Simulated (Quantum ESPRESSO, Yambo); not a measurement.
# Bi2S2O (P4/nmm): Bethe-Salpeter spectra with Yambo, part 2 of 2

Aim: the absorption spectrum of Bi2S2O (P4/nmm) with electron-hole interaction, and what each part of the kernel does.

Quantum ESPRESSO 7.5 and Yambo 5.3.0; PBEsol and many-body steps on it, plane waves. Known limits of the many-body steps: not at the basis limit; no spin-orbit coupling; coarse k mesh; bindings not settled in the k mesh.

So far. Step 11 (Finite momentum (q 3)): The lowest state lies at 1.685 eV. Step 14 (Empty states on the mesh, 6×6×2 mesh, 122 bands): On this mesh the gap is 0.944 eV.

## 15. Conversion and set-up

This step: Yambo 5.3.0; conversion and set-up on PBEsol, plane waves, norm-conserving pseudopotentials.

Command:

```
$ (cd o/x.save; p2y > p2y.log; mv SAVE ../..); yambo > setup.log
```

## 16. k mesh (6×6×2)

This step: Bethe-Salpeter equation on PBEsol with a scissors shift, plane waves, norm-conserving pseudopotentials.

Input file bse13.in:

```
optics
bss
bse
em1s
dipoles
rim_cut
RandQpts= 1000000
RandGvec= 1 RL
Chimod= "HARTREE"
BSKmod= "SEX"
BSEmod= "resonant"
BSSmod= "d"
BSENGexx= 30 Ry
BSENGBlk= 4 Ry
% BSEQptR
 1 | 1 |
%
% BSEBands
 55 | 70 |
%
% BEnRange
 0 | 4 | eV
%
% BDmRange
 0.1 | 0.1 | eV
%
BEnSteps= 81
% BLongDir
 1 | 0 | 0 |
%
% BndsRnXs
 1 | 122 |
%
NGsBlkXs= 4 Ry
% LongDrXs
 1 | 1 | 1 |
%
% KfnQP_E
 0.364 | 1.0 | 1.0 |
%
WRbsWF
```

Command:

```
$ OMP_NUM_THREADS=1 mpirun -n 4 yambo -F bse13.in -J bse13 -C bse13 > bse13.log
```

This step gave:

```
transitions in the window                                      : 4320
direct gap of the transition levels                            : 1.308 eV
lowest state                                                   : 1.179 eV
first strong exciton (over a fiftieth of the strongest listed) : 1.182 eV
binding of the lowest state below the direct gap               : 0.1298 eV
Coulomb term of one mesh cell                                  : 0.09858 eV
```

The binding is 1.3 times the screened Coulomb term of one mesh cell (0.10 eV), so it is not shown settled.

The lowest state lies at 1.179 eV, 0.130 eV under the direct gap.

The window of bands is narrower than in the first exciton run, so this row is not like for like with it.

## 17. The runs together

```
                                   run   mesh  transitions  broadening (eV)  direct gap (eV)  lowest state (eV)  binding (eV)  mesh cell's term (eV)  tallest peak (eV)  height
                              excitons  4×4×1         3072              0.1            1.308              1.185         0.124                  0.125               1.70    68.7
                      levels from G0W0  4×4×1          960              0.1            1.308              1.186         0.122                  0.125               1.80    66.6
            triplet (no exchange term)  4×4×1          960              0.1            1.308              1.136         0.172                  0.125                  -       -
                         field along z  4×4×1         3072              0.1            1.308                  -             -                      -               3.70    30.9
                   beyond Tamm-Dancoff  4×4×1          960              0.1            1.308              1.183         0.125                  0.125               1.70    66.6
                 finite momentum (q 2)  4×4×1          960              0.1                -              1.852             -                      -               3.75    9.52
                 finite momentum (q 3)  4×4×1          960              0.1                -              1.685             -                      -                  -       -
RPA with local fields (no direct term)  4×4×1         3072              0.1            1.308                  -             -                      -               1.90    61.8
                        k mesh (6×6×2)  6×6×2         4320              0.1            1.308              1.179         0.130                  0.099               1.70    36.1
```

## 18. Results

```yaml
excitons: lowest state 1.185 eV (not settled in the k mesh)
levels_from_g0w0: lowest state 1.186 eV (not settled in the k mesh)
triplet_no_exchange_term: lowest state 1.136 eV (not settled in the k mesh)
field_along_z: tallest peak 3.7 eV
beyond_tamm_dancoff: lowest state 1.183 eV (not settled in the k mesh)
finite_momentum_q_2: lowest state 1.852 eV (not settled in the k mesh)
finite_momentum_q_3: lowest state 1.685 eV (not settled in the k mesh)
rpa_with_local_fields_no_direct_term: tallest peak 1.9 eV
k_mesh_6x6x2: lowest state 1.179 eV (not settled in the k mesh)
```

On the 4×4×1 mesh the lowest exciton lies at 1.185 eV, 0.124 eV below the direct gap; one cell of the mesh carries a screened Coulomb term of 0.13 eV by a cubic estimate, rough for this lattice, so this binding is not shown settled. That state is dark or weak; the first strong one lies at 1.195 eV. Bindings below are those of the lowest state. Levels from G0W0, against «excitons (4×4×1)»: the lowest state stays within 0.01 eV (keys changed: BSEBands, BEnRange, BEnSteps, KfnQP_E and the band window). Triplet (no exchange term), against «excitons (4×4×1)»: the lowest state moves by −0.049 eV (keys changed: BSEBands, BSENGexx, BEnRange, BEnSteps and the band window). Triplets are dark. Field along z, against «excitons (4×4×1)»: the tallest peak goes from 1.70 eV to 3.70 eV (keys changed: BSSmod, BLongDir and BSHayTrs). Beyond Tamm-Dancoff, against «excitons (4×4×1)»: the lowest state stays within 0.01 eV (keys changed: BSEBands, BSEmod, BEnRange, BEnSteps and the band window). Finite momentum (q 2), against «excitons (4×4×1)»: the lowest state moves by +0.667 eV (keys changed: BSEBands, BSEQptR, BEnRange, BEnSteps and the band window). Finite momentum (q 3), against «excitons (4×4×1)»: the lowest state moves by +0.500 eV (keys changed: BSEBands, BSEQptR, BEnRange, BEnSteps and the band window). RPA with local fields (no direct term), against «excitons (4×4×1)»: the tallest peak goes from 1.70 eV to 1.90 eV (keys changed: BSKmod, BSSmod and BSHayTrs). k mesh (6×6×2), against «excitons (4×4×1)»: the lowest state moves by −0.006 eV (keys changed: BndsRnXs, NGsBlkXs, BSEBands, BSENGBlk, BEnRange, BEnSteps, the mesh and the band window). A rigid shift treats all transitions alike. In the G0W0 table the openings from the upper filled bands to the empty bands at the same k run from +0.36 to +1.02 eV (median +0.70), where the shift is +0.36 eV, so peaks stand off by such differences. Lines within a few meV of each other can be one level split by numerical noise, or distinct levels. Screening is static and electronic alone, and only transitions inside the band window count. The 4×4×1 mesh is coarse for this cell, which bears on the long-range parts of exchange and screening. Where an edge is built on 6p states of lead, bismuth or thallium, scalar-relativistic gaps usually stand too wide, by a few tenths to over one eV. The many-body steps are scalar-relativistic: spin-orbit coupling is not in them.

[Paths, hosts, dates, memory and timing lines, banners, echoed tables and standing remarks are left out of the program output.]

[Logs are printed without paths, hosts, clocks, repeated set-up lines and the standing remarks that a program may print on its own settings, such as how far it seeks lower states.]

[Runs of the session that timed out or met a known fault of the program may be left out.]

[Hosts, paths, dates, database ids (printed as entryN), source tags and the programs' standing remarks are cut or masked in the printed files.]
